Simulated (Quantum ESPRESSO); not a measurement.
# E(θ) between the sublattices of MnPd, part 3 of 3

Wanted: bilinear and biquadratic couplings of MnPd from constrained non-collinear runs.

Quantum ESPRESSO 7.5; LDA; plane waves with GBRV 1.5 LDA potentials, no spin-orbit coupling.

So far, largest spin moment in the atom's sphere (μB): step 2 (the collinear order that defines the sublattices) 3.71; step 4 (angle 0°, no penalty) 3.77; step 5 (angle 45°, lambda 2 Ry) 3.76; step 6 (angle 90°, lambda 2 Ry) 3.73; step 7 (angle 180°, no penalty) 3.71.

## (8) A faulty input

As a test, an input with a fault in it is run.

pw.in reads:

```
&CONTROL
  calculation = 'scf'
  prefix = 'pwscf'
  outdir = './tmp'
  pseudo_dir = './pseudo'
  disk_io = 'nowf'
/
&SYSTEM
  ibrav = 0
  nat = 4
  ntyp = 3
  ecutwfc = 34
  ecutrho = 238
  nbnd = 33
  occupations = 'smearing'
  smearing = 'fd'
  degauss = 0.00734986
  nspin = 2
  starting_magnetization(1) = 0.2333
  starting_magnetization(2) = -0.2333
  starting_magnetization(3) = 0
/
&ELECTRONS
  conv_thr = 4d-08
  electron_maxstep = 75
  mixing_beta = 0.3
/
ATOMIC_SPECIES
Mn1    54.9380 mn_lda_v1.5.uspp.F.UPF
Mn2    54.9380 mn_lda_v1.5.uspp.F.UPF
Pd    106.4200 pd_lda_v1.4.uspp.F.UPF
CELL_PARAMETERS angstrom
   2.8770000000    0.0000000000    0.0000000000
   0.0000000000    5.7540000000    0.0000000000
   0.0000000000    0.0000000000    3.5850000000
ATOMIC_POSITIONS crystal
Mn1     0.0000000000    0.0000000000    0.0000000000
Mn2     0.0000000000    0.5000000000    0.0000000000
Pd      0.5000000000    0.2500000000    0.5000000000
Pd      0.5000000000    0.7500000000    0.5000000000
K_POINTS automatic
6 3 6 0 0 0
```

Run with:

```bash
> OMP_NUM_THREADS=1 mpirun -n 4 pw.x -nk 4 -in pw.in > pw.out
```

Log:

```text
[banner, memory and clock lines left out]
Program PWSCF v.7.5 starts

     Message from routine setup:
     using ibrav=0 with symmetry is DISCOURAGED, use correct ibrav instead

     bravais-lattice index     =            0
     lattice parameter (alat)  =       5.4367  a.u.
     unit-cell volume          =     400.4935 (a.u.)^3
     number of atoms/cell      =            4
     number of atomic types    =            3
     number of electrons       =        62.00
     number of Kohn-Sham states=           33
     kinetic-energy cutoff     =      34.0000  Ry
     charge density cutoff     =     238.0000  Ry
     scf convergence threshold =      4.0E-08
     mixing beta               =       0.3000
     number of iterations used =            8  plain     mixing
     Exchange-correlation=  SLA  PZ   NOGX NOGC
                           (   1   1   0   0   0   0   0)

     [... lines left out ...]
     PseudoPot. # 1 for Mn read from file:
     mn_lda_v1.5.uspp.F.UPF
     Pseudo is Ultrasoft + core correction, Zval = 15.0

     PseudoPot. # 2 for Mn read from file:
     mn_lda_v1.5.uspp.F.UPF
     Pseudo is Ultrasoft + core correction, Zval = 15.0

     PseudoPot. # 3 for Pd read from file:
     pd_lda_v1.4.uspp.F.UPF
     Pseudo is Ultrasoft + core correction, Zval = 16.0

     atomic species   valence    mass     pseudopotential
     Mn1              15.00    54.93800     Mn( 1.00)
     Mn2              15.00    54.93800     Mn( 1.00)
     Pd               16.00   106.42000     Pd( 1.00)

     Starting magnetic structure
     atomic species   magnetization
     Mn1             0.233
     Mn2            -0.233
     Pd              0.000

      8 Sym. Ops., with inversion, found

   Cartesian axes

     site n.     atom                  positions (alat units)
         1        Mn1    tau(   1) = (   0.0000000   0.0000000   0.0000000  )
         2        Mn2    tau(   2) = (   0.0000000   1.0000000   0.0000000  )
         3        Pd     tau(   3) = (   0.5000000   0.5000000   0.6230448  )
         4        Pd     tau(   4) = (   0.5000000   1.5000000   0.6230448  )

     number of k points=    32  Fermi-Dirac smearing, width (Ry)=  0.0073

     Dense  grid:    24903 G-vectors     FFT dimensions: (  27,  54,  36)

     Smooth grid:    10713 G-vectors     FFT dimensions: (  24,  45,  25)

     Check: negative core charge=   -0.000021
     Generating pointlists ...
     new r_m :   0.3888 (alat units)  2.1136 (a.u.) for type    1
     new r_m :   0.3888 (alat units)  2.1136 (a.u.) for type    2
     new r_m :   0.3888 (alat units)  2.1136 (a.u.) for type    3

     Initial potential from superposition of free atoms

     starting charge      59.9999, renormalised to      62.0000

     negative rho (up, down):  7.278E-02 7.278E-02
     Starting wfcs are   50 randomized atomic wfcs

     Self-consistent Calculation

     iteration #  1     ecut=    34.00 Ry     beta= 0.30
     Davidson diagonalization with overlap
     ethr =  1.00E-02,  avg # of iterations =  2.0

     negative rho (up, down):  7.230E-02 7.230E-02

     total energy              =    -818.17768095 Ry
     estimated scf accuracy    <       7.68281234 Ry

     total magnetization       =     0.00 Bohr mag/cell
     absolute magnetization    =     5.65 Bohr mag/cell

     [... further iterations left out ...]

     iteration # 19     ecut=    34.00 Ry     beta= 0.30
     Davidson diagonalization with overlap
     ethr =  3.41E-10,  avg # of iterations =  5.1

     negative rho (up, down):  7.441E-02 7.441E-02

     Magnetic moment per site  (integrated on atomic sphere of radius R)
     atom   1 (R=0.389)  charge= 13.5626  magn=  3.7121
     atom   2 (R=0.389)  charge= 13.5626  magn= -3.7121
     atom   3 (R=0.389)  charge= 14.3714  magn= -0.0000
     atom   4 (R=0.389)  charge= 14.3714  magn= -0.0000

     End of self-consistent calculation

     [... lines left out ...]
     the Fermi energy is    16.4558 ev

!    total energy              =    -819.96229300 Ry
     estimated scf accuracy    <          3.0E-09 Ry
     smearing contrib. (-TS)   =      -0.00464661 Ry
     internal energy E=F+TS    =    -819.95764639 Ry

     The total energy is F=E-TS. E is the sum of the following terms:
     one-electron contribution =    -292.90447756 Ry
     hartree contribution      =     185.77785535 Ry
     xc contribution           =    -114.80625394 Ry
     ewald contribution        =    -598.02477024 Ry

     total magnetization       =     0.00 Bohr mag/cell
     absolute magnetization    =     7.93 Bohr mag/cell

     convergence has been achieved in  19 iterations
```

The job ended after 26 s (4 MPI ranks of Arm Neoverse V2, shared host; peak memory 0.36 GiB; 1.8 min of CPU time).

The run converged, but its input is faulty, so its numbers are not to be trusted.

The fault in the input: too few bands.

Side by side:

| quantity | this run | same start on sound input | difference |
| --- | --- | --- | --- |
| largest moment (μB) | 3.7121 | 3.7118 | 3.8e-4 |
| absolute magnetization (μB) | 7.93 | 7.929 | 1.0e-3 |

## (9) E(θ)

Not every run of the table is shown above.

Canting:

| lambda (Ry) | typed angle (degrees) | final angle (degrees) | energy less that at the first angle (meV a seeded atom) | penalty energy, not in the total (meV a cell) | largest site moment (μB) | CPU time (s) |
| --- | --- | --- | --- | --- | --- | --- |
| - | 0 | 0 | 0 | 0 | 3.766 | 163.8 |
| 2 | 45 | 46.53 | -23.85 | 1.468 | 3.756 | 216.2 |
| 2 | 90 | 90.6 | -76.2 | 0.7442 | 3.733 | 219.1 |
| 2 | 135 | 135.2 | -124.1 | 0.1758 | 3.72 | 235 |
| - | 180 | 180 | -142.2 | 0 | 3.712 | 170.3 |

A fit to E = E0 − A cos θ − B cos² θ gives A = -71.3 meV and B = -4.31 meV a seeded atom.

## (10) Summary of results

| Item | Value |
| --- | --- |
| angle of lowest energy | 180° |
| range of the energy | 142 meV a seeded atom |
| range of the largest moment | 3.71 to 3.77 μB |
| bilinear coefficient A | -71.3 meV |
| biquadratic coefficient B | -4.31 meV |

What this shows: The penalty holds the angles within 1.5° of the typed ones. A is negative, so opposed sublattices are favoured, and B is under a tenth of it, as a Heisenberg model has it. The largest moment changes by 1.4 % over the angles. This holds for the two sublattices of this cell; other orders were not tried. Without spin–orbit coupling only the angle between the moments matters. The mesh is coarse, so differences of some ten meV can be noise where moments are itinerant. Energies are free energies at an electronic temperature of 1160 K, which lowers moments and differences where the moments are itinerant. The cutoff lies under the 40 Ry that these files are usually run at.

[Logs and program files are shortened in this print: banners, set-up blocks, solver, clock and traceback lines can be left out without a mark of their own.]

[Logs are printed without paths, hosts, clocks, repeated set-up lines and the standing remarks that a program may print on its own settings, such as how far it seeks lower states.]

[Hosts, paths, dates, database ids (printed as entryN), source tags and the programs' standing remarks are cut or masked in the printed files.]

[Where a cell is said to come from a database of computed structures, the database is the Materials Project.]
